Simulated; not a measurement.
# MoS2 sheet: optical absorption, part 2 of 2

Aim: how much light one layer of MoS2 absorbs, and at which energies.

DFT, PBE, plane-wave PAW, default files, scalar-relativistic, independent-particle optical response without local fields.

So far. Step 3 (Ground state and bands): There is a gap, 1.66 eV on the path, so no carriers' term is needed.

**4. Spectrum**

With the density converged, the vertical transitions are summed over the zone.

This step: DFT, PBE, plane-wave PAW, default files, scalar-relativistic, independent-particle optical response without local fields.

input.yaml

```yaml
crystal:
  lattice:
    - [3.1846837875, 0.0, 0.0]
    - [-1.5923418937, 2.758017063, 0.0]
    - [0.0, 0.0, 18.13]
  atoms:
    - { symbol: Mo, position: [0.0, 0.0, 0.5] }
    - { symbol: S, position: [0.6666666667, 0.3333333333, 0.4138053081] }
    - { symbol: S, position: [0.6666666667, 0.3333333333, 0.5861946919] }
kpoints:
  mp_grid: { grid: [8, 8, 1] }
scf:
  occupations: { method: fixed }
hamiltonian:
  xc: pbe
  pseudopotentials: { kind: paw }
output:
  optics:
    e_range: [0, 15]
    de: 0.05
    sigma: 0.2
    nscf_kmesh: { grid: [21, 21, 1] }
    bands: { spectra_wanted_up_to: 15 }
```

Started as:

```bash
$ dft run input.yaml --threads 4 --pin off --max-ram 8192MiB --backend cpu --events-out ev --progress --plain --runs-dir out
```

Numbers of over 12 decimals in the logs are rounded to 6 here.

The program printed:

```text
[...]
Crystal: 3 atoms, lattice volume = 159.243 Å³
Basis set: ecut = 420 eV, 3121 PW (Γ)
Bands: 17, of which v1, the nominal top of the filled ones, is band 13 counted from 1 (12 counted from 0)
Symmetry: 12 space group operations
[...]
k-points: 10 of 64 (time reversal used)
[...]
SCF iter   1: F=—  HF=-6762.808039 eV  |F-HF|=—  |Δ(HF+E_count)|=         —  Δρ=3.15e-3  dr2=4.88e-3  ethr=1.77e-3  ⟨swp⟩=6.1  Hψ=906  notcnv=0  defer=15
[...]
SCF iter   9: F=-6762.815968 eV  HF=-6762.815968 eV  |F-HF|=9.09e-12  |Δ(HF+E_count)|=   2.09e-9  Δρ=7.59e-8  dr2=5.49e-12  ethr=1.00e-12  ⟨swp⟩=5.5  Hψ=979  notcnv=0
SCF 1 converged in 9 iterations: F = -6762.815968 eV  dr2 = 5.49e-12
[...]
output.optics: what the bands over the 49 summed would add to eps1, eps2 and the energy-loss function is held between a lower and an upper bound (8 Lanczos steps). eps1, eps2 and their loss function (loss_summed_bands) are given on every row as the summed bands alone make them. Along an axis, on a row where the two bounds hold the loss function to about 1 % of the greater of itself and 0.5 % of |1/eps|, its cell (loss_completed) is given, with the completed eps1 and eps2 that it is formed of (a cell that is left empty reads nan in the table and null in the record). The two bounds hold it so along every axis on all 301 rows up to 15.000 eV. [rest of the remark cut]
SCF converged after 9 iterations
Free energy (F): -6762.815968 eV
[...]
Internal energy: -6762.815968 eV  (E = F + TS)
E sigma→0 (E₀):  -6762.815968 eV
Fermi energy:    -0.497237 eV
[...]
--- Band table (eV; the first three rows and the last of 10) ---
  k-point 0: bands = [... 9 lower, -2.2624, -2.0016, -2.0016, -0.4972, 2.2565, 2.2565, 2.5042, 2.5042]
  k-point 1: bands = [... 9 lower, -2.8707, -2.3395, -1.5669, -0.6354, 1.9944, 2.0538, 2.2646, 2.6256]
  k-point 2: bands = [... 9 lower, -2.9761, -2.2842, -1.8136, -1.2126, 1.6723, 1.8534, 2.3939, 3.2694]
  k-point 9: bands = [... 9 lower, -3.7092, -3.4745, -2.5122, -0.6452, 1.3377, 2.6605, 2.8580, 4.2156]
```

Wall time 9.4 s (4 threads of AMD EPYC 9R45, shared host); peak memory 0.92 GiB.

Read-outs, printed or worked out from the files:

* static polarisability along x: 7.346 Å
* onset (0.5 % absorbance, or the direct gap if higher): 1.675 eV
* strongest absorbance peak: 2.831 eV
* peak absorbance: 25.59 %
* least direct gap on the mesh: 1.675 eV
* bands summed: 49
* spectra valid up to: 20.20 eV
* program's estimate of the k-sum error in Im epsilon: 0.62 %
* electrons in the f-sum: 19.78

The absorbance of the free sheet, E ∥ x or y has structure finer than the step of the table below, so its rows give means over 0.5 eV, whole bins alone (the curve runs from 0 to 15 eV). Peaks (eV: height): 2.85: 25.5, 4.35: 17.6, 10.75: 17.6.

Absorbance of the free sheet, E ∥ x or y against photon energy; means over each step:

| photon energy (eV) | absorbance of the free sheet, E ∥ x or y (%) |
| --- | --- |
| 1.0 | 4.7e-4 |
| 1.5 | 0.918 |
| 2.0 | 4.44 |
| 2.5 | 13.7 |
| 3.0 | 20.1 |
| 3.5 | 14.7 |
| 4.0 | 15.3 |
| 4.5 | 16.5 |
| 5.0 | 15.2 |
| 5.5 | 13.0 |
| 6.0 | 14.7 |
| 6.5 | 11.4 |
| 7.0 | 8.92 |
| 7.5 | 8.58 |
| 8.0 | 5.06 |
| 8.5 | 4.62 |
| 9.0 | 8.01 |
| 9.5 | 9.25 |
| 10.0 | 11.8 |
| 10.5 | 16.9 |
| 11.0 | 16.0 |
| 11.5 | 12.5 |
| 12.0 | 12.7 |
| 12.5 | 11.1 |
| 13.0 | 10.2 |
| 13.5 | 9.84 |
| 14.0 | 8.94 |
| 14.5 | 7.73 |

The Im polarisability per area, E ∥ x or y has structure finer than the step of the table below, so its rows give means over 0.5 eV, whole bins alone (the curve runs from 0 to 15 eV). Peaks (eV: height): 2.80: 19.8.

Im polarisability per area, E ∥ x or y against photon energy; means over each step:

photon energy (eV), Im polarisability per area, E ∥ x or y (Å) and a bar:
```
      1.0        0.0 
      1.5        0.9 ##
      2.0        3.7 ########
      2.5       10.3 ######################
      3.0       13.9 ##############################
      3.5        7.8 #################
      4.0        7.2 ###############
      4.5        7.0 ###############
      5.0        5.7 ############
      5.5        4.3 #########
      6.0        4.5 ##########
      6.5        3.2 #######
      7.0        2.2 #####
      7.5        2.0 ####
      8.0        1.1 ##
      8.5        0.9 ##
      9.0        1.5 ###
      9.5        1.7 ####
     10.0        2.1 #####
     10.5        3.1 #######
     11.0        2.8 ######
     11.5        2.0 ####
     12.0        1.9 ####
     12.5        1.6 ###
     13.0        1.4 ###
     13.5        1.3 ###
     14.0        1.1 ##
     14.5        0.9 ##
```

The Re polarisability per area, E ∥ x or y by photon energy:

| photon energy (eV) | Re polarisability per area, E ∥ x or y (Å) |
| --- | --- |
| 0.0 | 7.35 |
| 0.5 | 7.54 |
| 1.0 | 8.26 |
| 1.5 | 10.7 |
| 2.0 | 10.8 |
| 2.5 | 16.2 |
| 3.0 | -2.51 |
| 3.5 | 1.66 |
| 4.0 | 0.731 |
| 4.5 | -1.18 |
| 5.0 | -1.09 |
| 5.5 | -1.29 |
| 6.0 | -1.51 |
| 6.5 | -2.75 |
| 7.0 | -1.96 |
| 7.5 | -1.44 |
| 8.0 | -1.32 |
| 8.5 | -0.274 |
| 9.0 | 0.183 |
| 9.5 | 0.129 |
| 10.0 | 0.740 |
| 10.5 | -0.129 |
| 11.0 | -1.27 |
| 11.5 | -1.41 |
| 12.0 | -1.02 |
| 12.5 | -1.46 |
| 13.0 | -1.19 |
| 13.5 | -1.31 |
| 14.0 | -1.43 |
| 14.5 | -1.27 |
| 15.0 | -1.14 |

**5. Static response with local fields**

Perturbation theory gives the static response with local fields and the functional's kernel, and it needs no empty bands.

This step: DFT, PBE, plane-wave PAW, default files, scalar-relativistic, static field response by perturbation theory with local fields.

input.yaml, the sections that differ from step 4:

```yaml
crystal:
  lattice:
    - [3.1846837875, 0.0, 0.0]
    - [-1.5923418937, 2.758017063, 0.0]
    - [0.0, 0.0, 18.13]
  atoms:
    - { symbol: Mo, position: [0.0, 0.0, 0.5] }
    - { symbol: S, position: [0.6666666667, 0.3333333333, 0.4138053081] }
    - { symbol: S, position: [0.6666666667, 0.3333333333, 0.5861946919] }
  periodic: [true, true, false]
dielectric: {}
# kpoints, scf, hamiltonian: as in step 4
# output: removed
```

The program printed:

```text
[...]
Warning: crystal.symmetry: narrowed to the stabiliser of the run's FFT grids — unitary ops 12 → 6. A dielectric: run reduces its k-points by its symmetry operations and, unless it solves one direction alone, fills in the field directions that it does not solve by them, which is exact only for operations that map its FFT grids onto themselves: under any other, a row that it fills in would bear another direction's share of the grids' error, or an atom's Born charges a like atom's. Excluded: 6 operations. The run can therefore solve more perturbations, solve them on more k-points, or both, and cost more. [rest of the remark cut]
[...]
Crystal: 3 atoms, lattice volume = 263.949 Å³
Basis set: ecut = 420 eV, 5237 PW (Γ), exchange–correlation on 48×48×432 points (8 copies of the dense FFT grid, shifted against one another)
Bands: 17, of which v1, the nominal top of the filled ones, is band 13 counted from 1 (12 counted from 0)
Symmetry: 12 space group operations
k-points: 21 of 64 (irreducible under 2 space group operations, time reversal used)
[...]
SCF iter   1: F=—  HF=-6762.805877 eV  |F-HF|=—  |Δ(HF+E_count)|=         —  Δρ=2.42e-3  dr2=4.72e-3  ethr=1.77e-3  ⟨swp⟩=7.7  Hψ=2431  notcnv=0  defer=38
[...]
SCF iter  10: F=-6762.815802 eV  HF=-6762.815802 eV  |F-HF|=2.69e-10  |Δ(HF+E_count)|=  7.39e-10  Δρ=3.79e-8  dr2=2.57e-12  ethr=1.00e-12  ⟨swp⟩=10.3  Hψ=2002  notcnv=0
SCF 1 converged in 10 iterations: F = -6762.815802 eV  dr2 = 2.57e-12
[...]
DFPT response loops at Γ: preconditioner auto → none (the input reference at scf.mixing.eps_inf says where Resta's filter doesn't serve); β = 0.50; Broyden in place of MSR1
── the response to a field inside a basis, on 10×10×1 k-points: an SCF that follows is theirs, and a resumed run solves both again ──
Bands: 14, of which v1, the nominal top of the filled ones, is band 13 counted from 1 (12 counted from 0)
k-points: 30
[...]
Eigensolver: Dense (30 Hₖ)
SCF iter   1: F=—  HF=-6762.809883 eV  |F-HF|=—  |Δ(HF+E_count)|=         —  Δρ=9.27e-5  dr2=4.07e-6  ethr=1.00e-1
[...]
SCF iter   4: F=-6762.809886 eV  HF=-6762.809886 eV  |F-HF|=4.23e-9  |Δ(HF+E_count)|=   3.30e-7  Δρ=3.08e-6  dr2=1.68e-8  ethr=3.78e-9
SCF 1 converged in 4 iterations: F = -6762.809886 eV  dr2 = 1.68e-8
[...]
SCF converged after 10 iterations
Free energy (F): -6762.815802 eV
[...]
Internal energy: -6762.815802 eV  (E = F + TS)
E sigma→0 (E₀):  -6762.815802 eV
Fermi energy:    -5.940911 eV
[...]
--- Band table (eV; the first three rows and the last of 21) ---
  k-point 0: bands = [... 9 lower, -7.7061, -7.4453, -7.4453, -5.9409, -3.1872, -3.1872, -2.9395, -2.9395]
  k-point 1: bands = [... 9 lower, -8.3144, -7.7831, -7.0106, -6.0790, -3.4492, -3.3899, -3.1791, -2.8181]
  k-point 2: bands = [... 9 lower, -8.4197, -7.7279, -7.2573, -6.6563, -3.7714, -3.5903, -3.0498, -2.1743]
  k-point 20: bands = [... 9 lower, -9.1567, -8.8397, -7.5654, -6.4619, -3.7760, -3.1354, -2.8459, -1.3667]
--- Dielectric response (ions clamped): 3 representative field directions + reference, inside a basis on a mesh of 100 k-points (Σ response iterations 15) ---
  ε∞ (high-frequency dielectric tensor):
        3.899283    -0.000000     0.000000
       -0.000000     3.899283     0.000000
        0.000000     0.000000     1.169409
  α∞ (the layer's polarisability for a field applied outside it; Å, Gaussian; ε∞ is over the cell's 30.051 Å):
        6.933257    -0.000000     0.000000
       -0.000000     6.933257     0.000000
        0.000000     0.000000     0.405120
  Born effective charges Z* (e; rows j = field, columns β = displacement):
    site 0:
        -0.99729    0.00000    0.00000
        -0.00000   -0.99729    0.00000
        -0.00000    0.00000   -0.07013
    site 1:
         0.49864   -0.00000   -0.00000
         0.00000    0.49864   -0.00000
        -0.00000   -0.00000    0.03506
    site 2:
         0.49864   -0.00000    0.00000
         0.00000    0.49864    0.00000
         0.00000    0.00000    0.03506
  Z* charge neutrality: 7.104e-4 e pre-enforcement
  solved inside a basis spanned on kpoints, on 10×10×1 k-points transformed towards the longest dipole: ε∞ is read to err by 1.3e-2, Z* by 1.5e-2 e (field_mesh: kpoints solves on kpoints); Z* is corrected for what the basis lacks
```

Run time: 12 s. Hardware: 4 threads; peak memory 0.96 GiB; 43 s of CPU time.

This step gave:

```
static polarisability along x : 6.933 Å
```

Polarisability per area with local fields (Å):

```
6.93 0.00 0.00
0.00 6.93 0.00
0.00 0.00 0.41
```

Diagonal elements. Born, by row:

| atom | Z*xx (e) | Z*yy (e) | Z*zz (e) |
| --- | --- | --- | --- |
| Mo1 | -0.997 | -0.997 | -0.07 |
| S2 | 0.499 | 0.499 | 0.035 |
| S3 | 0.499 | 0.499 | 0.035 |

The principal values of the polarisability per area with local fields are 0.41, 6.93 and 6.93 Å.

**6. Results**

* gap on the path: 1.66 eV
* least direct gap on the path: 1.68 eV
* static polarisability along x: 7.35 Å
* onset (0.5 % absorbance, or the direct gap if higher): 1.68 eV
* strongest absorbance peak: 2.83 eV
* peak absorbance: 25.6 %
* static polarisability along x (static response with local fields): 6.93 Å

In words: At this level (PBE, independent particles) the MoS2 sheet has a static in-plane polarisability of 7.35 Å (6.93 Å with local fields) and absorbs 5.4 % of green light at normal incidence. The gap on the path, 1.66 eV, is indirect by a hair: the least direct gap lies 19 meV higher. Lines 0.2 eV wide carry a tail of absorption under the direct gap, past the threshold already at 1.50 eV. In the base run the highest peak of the absorbance is 25.6 % of normally incident light, at 2.83 eV (E ∥ x, up to 15 eV). With local fields and the functional's kernel the static response is 6.93 against 7.35 for independent particles (-6 %). In the base spectrum excitons and phonon-assisted transitions are missing, and so are local fields; PBE gaps are as a rule too small, which pulls the onset down and the polarisability up. In the base run ε includes the program's bounded estimate of what the bands above those summed add. In the base run the cell is 18.1 Å high, and the in-plane polarisability is (ε − 1) times that height over 4π; a run in another cell uses its own height.

[Logs are printed without paths, hosts, clocks, repeated set-up lines and the standing remarks that a program may print on its own settings, such as how far it seeks lower states.]

[Hosts, paths, dates, database ids (printed as entryN), source tags and the programs' standing remarks are cut or masked in the printed files.]
